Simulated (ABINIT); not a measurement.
# A GW chain in ABINIT: TiO2 (Anatase)

How does a plane-wave GW calculation on TiO2 (Anatase) run from the first input to the gap?

Program: ABINIT 10.8.3. Level of theory: PBE and many-body steps on it, plane waves. Results are calculated unless marked as measured.

**What was measured.**

- Gap 3.19 eV: indirect optical gap from Tauc plot; UV-vis diffuse reflectance, Kubelka-Munk and Tauc analysis; powder (commercial anatase powder, 97.5 wt% anatase with 2.5 wt% rutile, before torsion processing) (“Impact of high-pressure columbite phase of titanium dioxide (TiO2) on catalytic photoconversion of plastic waste and Simultaneous hydrogen (H2) production”, 2024, arxiv:2412.00500).

- Gap 3.18 ± 0.03 eV: direct optical gap from Kubelka-Munk plot; UV-Vis diffuse reflectance; 300 K; powder (“Effect of Ethylene Glycol: Citric Acid Molar Ratio and pH on the Morphology, Vibrational, Optical and Electronic Properties of TiO2 and CuO Powders Synthesized by Pechini Method”, 2022, pmc:9369947).

- Gap 3.98 eV: direct quasiparticle gap around Gamma; experiment quoted from earlier work; bulk crystal (anatase, value from earlier experiment) (quoted in “Giant exciton Mott density in anatase TiO2”, 2020, arxiv:2007.10051).

- Gap 3.17 eV: gap from valence band edge and flat band potential; valence-band XPS and Mott-Schottky plots; film (“Enhancement of Titania Photoanode Performance by Sandwiching Copper between Two Titania Layers”, 2020, pmc:7579609).

- Gap 3.15 eV: indirect optical gap from Tauc plot; UV-Vis absorption, Tauc plot; 300 K; film (hydrothermal mesoporous TiO2 film, mainly anatase) (“Preparation of Carbon Nanotube/TiO2 Mesoporous Hybrid Photoanode with Iron Pyrite (FeS2) Thin Films Counter Electrodes for Dye-Sensitized Solar Cell”, 2016, pmc:4886676).

This is a selection; 13 further reports are not listed.

Most raw output is cut from this account.

## 1. Starting point

The structure is tetragonal, space group I4_1/amd (No. 141). The conventional cell has a = 3.784 Å, b = 3.784 Å, c = 9.515 Å, α = 90.00°, β = 90.00°, γ = 90.00°. Nearest to Ti lie 6 O at 1.93 to 1.98 Å. Nearest to O lie 3 Ti at 1.93 to 1.98 Å. Farther neighbours and most contacts between anions are not listed.

The cell and positions come from the Crystallography Open Database and are kept as given unless a step says otherwise.

## 2. Ground state

This step: ABINIT 10.8.3; DFT, PBE, plane waves, norm-conserving pseudopotentials.

The ground-state density comes first.

Contents of run.abi:

```
acell 3*1.0 Angstrom
rprim 
  -1.892100000000 1.892100000000 4.757300000000
  1.892100000000 -1.892100000000 4.757300000000
  1.892100000000 1.892100000000 -4.757300000000
ntypat 2
znucl 22 8
natom 6
typat 1 1 2 2 2 2
xred 
  0.000000000000 0.000000000000 0.000000000000
  0.750000000000 0.250000000000 0.500000000000
  0.208100000000 0.208100000000 0.000000000000
  0.958100000000 0.458100000000 0.500000000000
  0.541900000000 0.041900000000 0.500000000000
  0.791900000000 0.791900000000 0.000000000000
pp_dirpath "pseudos"
pseudos "Ti.upf, O.upf"
ecut 38
ngkpt 8 8 8
nshiftk 1
shiftk 0 0 0
kptopt 1
chksymbreak 0
nband 31
occopt 1
tolvrs 1e-10
nstep 60
prtwf 0
indata_prefix "in"
outdata_prefix "out"
tmpdata_prefix "tmp"
```

On the command line:

```console
$ OMP_NUM_THREADS=1 mpirun -n 4 abinit run.abi > log
```

Wall time 4 min (4 MPI ranks of Arm Neoverse V1, shared host); peak memory 0.57 GiB; 16 min of CPU time.

Numbers from this step:

| Quantity | Value |
| --- | --- |
| total energy | -5040.0099 eV |
| gap | 2.186 eV |
| k of the valence top | -0.375, 0.375, 0 |
| k of the conduction bottom | 0, 0, 0 |
| least direct gap | 2.492 eV |
| pressure | 4.169 GPa |

The gap is indirect, with the least direct gap 0.31 eV higher.

The cutoff was set for levels, not for stress, so the pressure can be off by some GPa.

## 3. Bands along the symmetry lines

The cheap functional maps the bands first; the places of the edges decide which points the dearer methods must see.

Contents of run.abi:

```
acell 3*1.0 Angstrom
rprim 
  -1.892100000000 1.892100000000 4.757300000000
  1.892100000000 -1.892100000000 4.757300000000
  1.892100000000 1.892100000000 -4.757300000000
ntypat 2
znucl 22 8
natom 6
typat 1 1 2 2 2 2
xred 
  0.000000000000 0.000000000000 0.000000000000
  0.750000000000 0.250000000000 0.500000000000
  0.208100000000 0.208100000000 0.000000000000
  0.958100000000 0.458100000000 0.500000000000
  0.541900000000 0.041900000000 0.500000000000
  0.791900000000 0.791900000000 0.000000000000
pp_dirpath "pseudos"
pseudos "Ti.upf, O.upf"
ecut 38
iscf -2
irdden 1
kptopt 0
nkpt 76
kpt 
  0.00000000 0.00000000 0.00000000
  0.00000000 0.00000000 0.06250000
  0.00000000 0.00000000 0.12500000
  0.00000000 0.00000000 0.18750000
  0.00000000 0.00000000 0.25000000
  0.00000000 0.00000000 0.31250000
  0.00000000 0.00000000 0.37500000
  0.00000000 0.00000000 0.43750000
  0.00000000 0.00000000 0.50000000
  0.03125000 0.03125000 0.46875000
  0.06250000 0.06250000 0.43750000
  0.09375000 0.09375000 0.40625000
  0.12500000 0.12500000 0.37500000
  0.15625000 0.15625000 0.34375000
  0.18750000 0.18750000 0.31250000
  0.21875000 0.21875000 0.28125000
  0.25000000 0.25000000 0.25000000
  0.21875000 0.28125000 0.21875000
  0.18750000 0.31250000 0.18750000
  0.15625000 0.34375000 0.15625000
  0.12500000 0.37500000 0.12500000
  0.09375000 0.40625000 0.09375000
  0.06250000 0.43750000 0.06250000
  0.03125000 0.46875000 0.03125000
  0.00000000 0.50000000 0.00000000
  0.00000000 0.43750000 0.00000000
  0.00000000 0.37500000 0.00000000
  0.00000000 0.31250000 0.00000000
  0.00000000 0.25000000 0.00000000
  0.00000000 0.18750000 0.00000000
  0.00000000 0.12500000 0.00000000
  0.00000000 0.06250000 0.00000000
  0.00000000 0.00000000 0.00000000
  0.06250000 0.06250000 -0.06250000
  0.12500000 0.12500000 -0.12500000
  0.18750000 0.18750000 -0.18750000
  0.25000000 0.25000000 -0.25000000
  0.31250000 0.31250000 -0.31250000
  0.37500000 0.37500000 -0.37500000
  0.43750000 0.43750000 -0.43750000
  0.50000000 0.50000000 -0.50000000
  0.47369330 0.52630670 -0.47369330
  0.44738660 0.55261340 -0.44738660
  0.42107990 0.57892010 -0.42107990
  0.39477321 0.60522679 -0.39477321
  0.36846651 0.63153349 -0.36846651
  0.34215981 0.65784019 -0.34215981
  0.31585311 0.68414689 -0.31585311
  0.28954641 0.71045359 -0.28954641
  -0.28954641 0.28954641 0.28954641
  -0.25335311 0.25335311 0.25335311
  -0.21715981 0.21715981 0.21715981
  -0.18096651 0.18096651 0.18096651
  -0.14477320 0.14477320 0.14477320
  -0.10857990 0.10857990 0.10857990
  -0.07238660 0.07238660 0.07238660
  -0.03619330 0.03619330 0.03619330
  0.00000000 0.00000000 0.00000000
  0.00000000 0.00000000 0.50000000
  -0.00988660 0.00988660 0.50000000
  -0.01977321 0.01977321 0.50000000
  -0.02965981 0.02965981 0.50000000
  -0.03954642 0.03954642 0.50000000
  -0.04943302 0.04943302 0.50000000
  -0.05931962 0.05931962 0.50000000
  -0.06920623 0.06920623 0.50000000
  -0.07909283 0.07909283 0.50000000
  0.50000000 0.50000000 -0.07909283
  0.50000000 0.50000000 -0.13170623
  0.50000000 0.50000000 -0.18431962
  0.50000000 0.50000000 -0.23693302
  0.50000000 0.50000000 -0.28954642
  0.50000000 0.50000000 -0.34215981
  0.50000000 0.50000000 -0.39477321
  0.50000000 0.50000000 -0.44738660
  0.50000000 0.50000000 -0.50000000
istwfk *1
nband 31
nbdbuf 2
tolwfr 1e-08
nstep 40
prtwf 0
prtvol 0
indata_prefix "in"
outdata_prefix "out"
tmpdata_prefix "tmp"
```

The job ended after 3 min (4 MPI ranks; peak memory 0.5 GiB; 12 min of CPU time).

This step gave:

```yaml
gap: 2.141 eV
k_of_the_valence_top: 0, 0, 0.4375
k_of_the_conduction_bottom: 0, 0, 0
least_direct_gap: 2.492 eV
```

The gap is 2.141 eV, −0.045 eV from the run before at this level.

Electronic bands along the path, in eV, zero at the top of the highest filled band:

```tsv
point	band 21	band 22	band 23	band 24	band 25	band 26	band 27	band 28
Γ	-0.78	-0.78	-0.48	-0.48	2.14	2.89	4.02	4.02
halfway	-1.84	-0.96	-0.61	-0.25	3.01	3.16	3.54	3.77
X	-2.07	-2.07	-0.05	-0.05	3.38	3.38	3.85	3.85
halfway	-1.81	-1.81	-0.14	-0.14	3.45	3.45	3.78	3.78
P	-1.60	-1.60	-0.24	-0.24	3.61	3.61	3.64	3.64
halfway	-1.90	-0.97	-0.60	-0.35	3.18	3.32	3.71	3.73
N	-1.96	-0.95	-0.86	-0.65	3.27	3.58	3.60	3.70
halfway	-1.35	-0.80	-0.80	-0.53	3.00	3.26	3.36	3.64
Γ	-0.78	-0.78	-0.48	-0.48	2.14	2.89	4.02	4.02
halfway	-1.08	-1.08	-0.25	-0.25	2.24	2.77	3.86	3.86
M	-1.27	-1.27	-0.14	-0.14	2.50	2.50	3.81	3.81
halfway	-1.32	-0.72	-0.61	-0.57	2.76	3.23	3.44	3.58
S	-1.20	-0.94	-0.91	-0.84	3.24	3.52	3.60	3.66
jump to S0	-1.20	-0.94	-0.91	-0.84	3.24	3.52	3.60	3.66
halfway	-1.49	-0.92	-0.84	-0.58	3.15	3.34	3.37	3.66
Γ	-0.78	-0.78	-0.48	-0.48	2.14	2.89	4.02	4.02
jump to X	-2.07	-2.07	-0.05	-0.05	3.38	3.38	3.85	3.85
halfway	-2.02	-2.02	-0.06	-0.06	3.37	3.37	3.83	3.83
R	-1.91	-1.91	-0.09	-0.09	3.35	3.35	3.79	3.79
jump to G	-1.91	-1.91	-0.09	-0.09	3.35	3.35	3.79	3.79
halfway	-1.09	-1.09	-0.53	-0.53	3.08	3.08	3.58	3.58
M	-1.27	-1.27	-0.14	-0.14	2.50	2.50	3.81	3.81
```

## 4. Empty states on the mesh, 4×4×4 mesh, 115 bands

The sums over transitions need many empty states on a uniform mesh; this step solves for them.

Contents of run.abi:

```
acell 3*1.0 Angstrom
rprim 
  -1.892100000000 1.892100000000 4.757300000000
  1.892100000000 -1.892100000000 4.757300000000
  1.892100000000 1.892100000000 -4.757300000000
ntypat 2
znucl 22 8
natom 6
typat 1 1 2 2 2 2
xred 
  0.000000000000 0.000000000000 0.000000000000
  0.750000000000 0.250000000000 0.500000000000
  0.208100000000 0.208100000000 0.000000000000
  0.958100000000 0.458100000000 0.500000000000
  0.541900000000 0.041900000000 0.500000000000
  0.791900000000 0.791900000000 0.000000000000
pp_dirpath "pseudos"
pseudos "Ti.upf, O.upf"
ecut 38
ngkpt 4 4 4
nshiftk 1
shiftk 0 0 0
kptopt 1
chksymbreak 0
iscf -2
irdden 1
istwfk *1
nband 115
nbdbuf 10
tolwfr 1e-09
nstep 60
prtvol 0
indata_prefix "in"
outdata_prefix "out"
tmpdata_prefix "tmp"
```

Elapsed: 90 s, on 4 MPI ranks; peak memory 0.45 GiB.

This step gave:

| Quantity | Value |
| --- | --- |
| gap | 2.189 eV |
| k of the valence top | 0.5, 0.5, 0 |
| k of the conduction bottom | 0, 0, 0 |
| least direct gap | 2.492 eV |
| k points computed | 13 |
| lowest point of the top converged band, above the valence top | 56.3774 eV |

On this mesh the gap is 2.189 eV.

## 5. Screening, 4×4×4 mesh, 105 bands, screening to 130.6 eV

The RPA dielectric matrix is built and inverted for each q.

This step: RPA screening on PBE, plane waves, norm-conserving pseudopotentials.

run.abi: that of step 4 with these lines changed.

```diff
@@ -24,10 +24,11 @@
 chksymbreak 0
-iscf -2
-irdden 1
 istwfk *1
-nband 115
-nbdbuf 10
-tolwfr 1e-09
-nstep 60
-prtvol 0
+occopt 1
+irdwfk 1
+optdriver 3
+nband 105
+ecuteps 4.8
+inclvkb 2
+awtr 1
+symchi 1
 indata_prefix "in"
```

The job ended after 23 min (4 MPI ranks; peak memory 14 GiB; 1.5 h of CPU time).

Numbers from this step:

```
ε∞ with local fields, on this mesh, along the program's q direction : 6.684
the same without local fields                                       : 7.036
plasma frequency                                                    : 31.17 eV
plane waves in the screening matrix                                 : 213
```

Local fields lower ε∞ by 5 %.

## 6. Self-energy, 4×4×4 mesh, 105 bands, screening to 130.6 eV

The self-energy is evaluated for the states that the input lists, and the levels follow from it, in one-shot runs by the linearised quasiparticle equation.

This step: G0W0 on PBE, plane waves, norm-conserving pseudopotentials.

run.abi: that of step 5 with these lines changed.

```diff
@@ -27,8 +27,19 @@
 irdwfk 1
-optdriver 3
+optdriver 4
 nband 105
+gwcalctyp 0
+ecutsigx 38
+symsigma 1
+nkptgw 3
+kptgw 
+  0.5000000000 0.5000000000 0.0000000000
+  0.0000000000 0.0000000000 0.0000000000
+  -0.2500000000 -0.2500000000 0.2500000000
+bdgw 
+  23 26
+  23 26
+  23 26
 ecuteps 4.8
-inclvkb 2
-awtr 1
-symchi 1
+irdscr 1
+ppmodel 1
 indata_prefix "in"
```

The job ended after 47 s (4 MPI ranks; peak memory 9 GiB; 3.1 min of CPU time).

Numbers from this step:

| Item | Value |
| --- | --- |
| G0W0 gap on the points computed | 3.712 eV |
| starting gap on the mesh | 2.189 eV |
| k of the valence top | 0.5, 0.5, 0 |
| k of the conduction bottom | 0, 0, 0 |
| Z at the valence top | 0.764 |
| Z at the conduction bottom | 0.786 |
| least direct G0W0 gap on the computed points | 4.052 eV |

The gap on the mesh goes from 2.19 eV to 3.71 eV, a correction of +1.52 eV.

Limits: finite bands, cutoff and mesh. v1 is the top filled band, c1 the lowest empty one. The levels before and after the correction (eV, zero at the valence-band top of each column):

```tsv
	conduction bottom	valence top
Kohn-Sham	2.19	0.00
G0W0	3.71	0.00
```

```tsv
	level	energy (eV)
Kohn-Sham	(0.5 0.5 0) v2-v1	0.000
Kohn-Sham	(0.5 0.5 0) c1-c2	3.429
Kohn-Sham	Γ v2-v1	-0.429
Kohn-Sham	Γ c1	2.189
Kohn-Sham	Γ c2	2.935
G0W0	(0.5 0.5 0) v2-v1	0.000
G0W0	(0.5 0.5 0) c1-c2	5.202
G0W0	Γ v2-v1	-0.507
G0W0	Γ c1	3.712
G0W0	Γ c2	4.653
```

## 7. Where the time went

Times are wall times on 4 MPI ranks of Arm Neoverse V1, shared host. The host was busy with other work, so they are no guide to cost.

```tsv
step	time	share	memory (GiB)
ground state	4 min	13 %	0.57
bands along the symmetry lines	3 min	9 %	0.5
empty states on the mesh	90 s	5 %	0.45
screening	23 min	71 %	14
self-energy	47 s	2 %	9
```

## 8. Summary of results

```yaml
pbe_gap: 2.14 eV, indirect
g0w0_gap_on_the_mesh: 3.71 eV
g0w0_gap_over_the_zone_rigid_shift: 3.66 eV
gw_settings: 4×4×4 mesh, 105 bands, screening to 130.6 eV, Godby-Needs plasmon pole
known_limits: not at the basis limit
```

G0W0 moves the gap on the mesh from 2.19 eV to 3.71 eV (+1.52 eV), with Z of 0.76 and 0.79 at the edges. The mesh misses the band edges by 0.05 eV in all; a rigid shift gives 3.66 eV for the zone. Local fields lower the RPA ε∞ on this mesh from 7.04 to 6.68. Only 3 of the mesh's irreducible points were corrected, so a valley elsewhere could overtake. The dearest step here is «screening». Against experiment, by G0W0@PBE: the gap of 3.66 eV lies +0.47 eV from the measured 3.19 eV (indirect, 2024); the direct gap of 4.05 eV lies +0.87 eV from the measured 3.18 ± 0.03 eV (direct, 300 K, 2022); the direct gap of 4.05 eV lies +0.07 eV from the measured 3.98 eV (electronic, quoted 2020); the gap of 3.66 eV lies +0.49 eV from the measured 3.17 eV (kind not stated, 2020); the gap of 3.66 eV lies +0.51 eV from the measured 3.15 eV (indirect, 300 K, 2016). An exciton line or allowed optical edge lies below the quasiparticle gap by the binding energy; a forbidden edge can push the onset above it. The calculation has static nuclei and no excitons; a measured gap holds zero-point and thermal motion, which mostly lowers it. Bands and cutoff are finite, so the gap is not at the basis limit. The miss can reach some tenths of an eV and take either sign; the mesh is an error of its own. In the G0W0 run levels were corrected at 3 k points alone, so a gap called «on the mesh» is the least over those, and an edge elsewhere would be missed.

[Paths, hosts, dates, memory and timing lines, banners, echoed tables and standing remarks are left out of the program output.]

[Logs are printed without paths, hosts, clocks, repeated set-up lines and the standing remarks that a program may print on its own settings, such as how far it seeks lower states.]

[Runs of the session that timed out or met a known fault of the program may be left out.]

[Hosts, paths, dates, database ids (printed as entryN), source tags and the programs' standing remarks are cut or masked in the printed files.]

[G0W0 gaps are taken among the corrected bands and points alone; a level outside them can change the order at an edge.]

[Where the unnamed code stands beside ABINIT at settings called matched, ABINIT's density can come from a denser mesh and the files from another edition; pairs whose starting gaps differed by over 0.03 eV were left out, so agreement reads better than it is.]
